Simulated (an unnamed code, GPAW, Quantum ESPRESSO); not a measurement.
# Bands by layer and vacuum level of monolayer T-SnSe2, part 9 of 9

Wanted: the bands by layer, the work function or ionisation potential, and valence spectra of monolayer T-SnSe2. Spin–orbit coupling is left out of the bands unless a step names it.

unnamed code, Quantum ESPRESSO 7.5 and GPAW 26.7.0; DFT, PBE, plane-wave PAW, default files, scalar-relativistic (the session's first sound run).

So far. Step 4 (Bands by layer): The largest force component on a free atom is 0.085 eV/Å. The relaxation held a dispersion term that this run leaves out, so the two needn't agree; the term doesn't enter the levels.

**10. GPAW with atomic orbitals (continued)**

Level of this step: DFT, PBE, PAW datasets of GPAW, numerical atomic orbitals (LCAO), scalar-relativistic (GPAW).

Peaks of A(k,E) at the labelled points: for each region the eleven nearest the zero at most, each over 6 % of that point's highest, and the highest may be left out; weight and spread sum the levels within three half widths or 0.3 eV, so near peaks share levels. Peaks of the spectral function, the first 40 of 57 rows:

```
point  weight on  E (eV)  A (1/eV)  weight near the peak  rms spread of levels (eV)
    K      total   -7.15     3.963                     1                          0
    K      total   -3.67     8.045                     2                          0
    K      total   -3.31     4.342                     1                          0
    K      total   -0.85     7.966                     2                          0
    K      total    1.83     3.945                     1                          0
    K        top   -7.15     0.487                 0.123                          0
    K        top   -3.67     2.102                 0.519                          0
    K        top   -3.31     1.429                 0.335                          0
    K        top   -0.85     2.794                 0.702                          0
    K        top    1.83     1.293                 0.328                          0
    K     middle   -7.15     1.884                 0.476                          0
    K     middle   -3.67     2.191                 0.554                          0
    K     middle   -3.31     0.391                 0.073                          0
    K     middle   -0.85     0.893                 0.224                          0
    K     middle    1.83     1.003                 0.254                          0
    Γ      total   -5.63     3.939                     1                          0
    Γ      total   -1.07     4.153                     1                          0
    Γ      total   -0.41     8.465                     2                      0.001
    Γ      total   -0.09     8.446                     2                      0.001
    Γ      total    1.71     4.025                     1                          0
    Γ      total    3.33     4.022                     1                          0
    Γ      total    4.71     7.897                     2                      0.001
    Γ        top   -5.63     0.985                  0.25                          0
    Γ        top   -1.07     1.332                  0.32                          0
    Γ        top   -0.41     2.779                 0.652                      0.001
    Γ        top   -0.09     3.076                 0.733                      0.001
    Γ        top    1.71     0.856                 0.212                          0
    Γ        top    3.33     0.976                 0.243                          0
    Γ        top    4.71     1.237                 0.313                      0.001
    Γ     middle   -5.63     1.509                 0.383                          0
    Γ     middle   -1.07     0.509                 0.122                          0
    Γ     middle   -0.41     1.199                 0.291                      0.001
    Γ     middle   -0.09     0.683                 0.153                      0.001
    Γ     middle    1.71     1.071                 0.267                          0
    Γ     middle    3.33     0.658                 0.161                          0
    Γ     middle    4.71     3.906                 0.991                      0.001
    M      total   -7.03     3.928                     1                          0
    M      total   -4.43     3.996                     1                          0
    M      total   -2.29     5.815                     2                      0.049
    M      total   -2.25     5.817                     2                      0.049
```

From the valence-band maximum. Table of planar mean, electrostatic potential by z:

```csv
z (Å),"planar mean, electrostatic potential (eV)"
0.0,5.82
0.5,5.82
1.0,5.82
1.5,5.82
2.0,5.82
2.5,5.82
3.0,5.82
3.5,5.82
4.0,5.82
4.5,5.82
5.0,5.81
5.5,5.76
6.0,5.37
6.5,3.38
7.0,-4.41
7.5,-13.4
8.0,-4.61
8.5,-6.69
9.0,-14.3
9.5,-7.66
10.0,-4.09
10.5,-12.9
11.0,-5.86
11.5,2.92
12.0,5.26
12.5,5.74
13.0,5.81
13.5,5.82
14.0,5.82
14.5,5.82
15.0,5.82
15.5,5.82
16.0,5.82
16.5,5.82
17.0,5.82
17.5,5.82
```

The DOS has structure finer than the step of the table below, so its rows give means over 1 eV, whole bins alone (the curve runs from -22.6 to 7.93 eV). Peaks (eV: height): -21.2: 43.5, -11.6: 5.69, -0.8: 5.61.

DOS against E, zero at the valence-band maximum; means over each step:

E (eV), DOS (states/eV/cell) and a bar:
```
      -22        0.0 
      -21       10.0 ##############################
      -20        0.0 
      -19        0.0 
      -18        0.0 
      -17        0.0 
      -16        0.0 
      -15        0.0 
      -14        0.0 
      -13        0.8 ###
      -12        2.8 #########
      -11        0.3 #
      -10        0.0 
       -9        0.0 
       -8        0.0 
       -7        1.1 ###
       -6        0.9 ###
       -5        0.0 
       -4        1.4 ####
       -3        1.6 #####
       -2        2.1 ######
       -1        3.3 ##########
        0        1.5 #####
        1        0.5 ##
        2        1.5 ####
        3        0.0 
        4        0.6 ##
        5        2.3 #######
        6        2.9 #########
        7        0.2 #
```

Levels are drawn here with a half width of 0.08 eV, so heights of A(k,E) don't compare between steps with other widths.

**11. Cross-check between programs**

Each program ran the same cell and functional with its own potentials and basis. Levels are from each run's zero of energy. The LCAO run uses a double-zeta polarised basis, which isn't converged: its levels can miss those of plane waves by tenths of an eV or more, filled ones included.

```
                             quantity  unnamed    QE   GPAW  GPAW LCAO
ionisation potential, upper face (eV)    5.98   5.98   5.99       5.82
                      level at K (eV)   -3.62  -3.63  -3.62      -3.68
                      level at K (eV)   -3.25  -3.26  -3.26      -3.31
                      level at K (eV)   -0.86  -0.86  -0.86      -0.85
                      level at K (eV)    1.80   1.80   1.81       1.84
                      level at Γ (eV)   -1.16  -1.15  -1.15      -1.07
                      level at Γ (eV)   -0.45  -0.45  -0.45      -0.42
                      level at Γ (eV)   -0.06  -0.07  -0.06      -0.09
                      level at Γ (eV)    1.60   1.59   1.61       1.71
                      level at M (eV)   -2.18  -2.19  -2.19      -2.22
                      level at M (eV)   -0.74  -0.74  -0.73      -0.73
                      level at M (eV)   -0.34  -0.34  -0.33      -0.36
                      level at M (eV)    0.79   0.78   0.79       0.83
```

**12. What came out**

```
ionisation potential          : 5.98 eV
electron affinity (Kohn–Sham) : 5.20 eV
```

In words: The valence top of monolayer T-SnSe2 lies 5.98 eV below the vacuum and the lowest empty level 5.20 eV. The gap on the path is indirect, from a point between Γ and M to M. At 21.2 eV the valence spectrum has its highest listed peaks within 10.2 eV at 0.6 eV (Se 4p) and 2.3 eV (Se 4p). At 1486.7 eV the valence spectrum has its highest listed peaks within 13 eV at 0.7 eV (Se 4p), 2.3 eV (Se 4p), 6.7 eV (mixed, Sn 5s leading) and 11.8 eV (Se 4s), and the deeper Sn 4d line at 21.1 eV is higher still (without the spin–orbit splitting that a measurement shows). The shell named is the one with most of the intensity, cross sections included, not always the one with most states there. In the main run, from 1486.7 eV towards hard X-rays the Se 4s share grows by 22 points, as its cross section falls more slowly with photon energy than those of the shells it gains on. The plane-wave programs agree on the ionisation potential, upper face to 0.01 eV. Over the 12 levels in this table, those of QE differ from the unnamed code's by 0.004 eV on average and 0.011 eV at most, matching each to the nearest level within 0.3 eV. Over the 12 levels in this table, those of GPAW differ from the unnamed code's by 0.004 eV on average and 0.009 eV at most, matching each to the nearest level within 0.3 eV. Over the 12 levels in this table, those of GPAW LCAO differ from the unnamed code's by 0.043 eV on average and 0.108 eV at most, matching each to the nearest level within 0.3 eV. Semilocal functionals put filled localised shells such as Sn 4d too near the top of the filled states. Spin–orbit coupling is left out, which matters for the heavy atoms here. The affinity uses the Kohn–Sham gap, which is too small, so the true affinity is lower and the true ionisation potential usually higher.

Wall times in the study that this comes from, which may hold more runs than are used here (SnSe2, 3 atoms), on shared hosts:

| program | run | level | k-mesh | cutoff | hardware | wall time |
| --- | --- | --- | --- | --- | --- | --- |
| unnamed code | SCF, states at listed k-points, fields at the nuclei and DOS | PBE | 12×12×1 | 420 eV | 8 threads of AMD EPYC 9B14 (Zen 4) | 2.5 s |

Each time is that of one step. Some steps read the files of earlier runs, which need not all be listed here.

[Logs are printed without paths, hosts, clocks, repeated set-up lines and the standing remarks that a program may print on its own settings, such as how far it seeks lower states.]

[Hosts, paths, dates, database ids (printed as entryN), source tags and the programs' standing remarks are cut or masked in the printed files.]

[Maps of the electrostatic potential energy from the unnamed code leave out the sawtooth potential of an applied field or a dipole correction, so their vacuum need not be flat; work functions include it.]
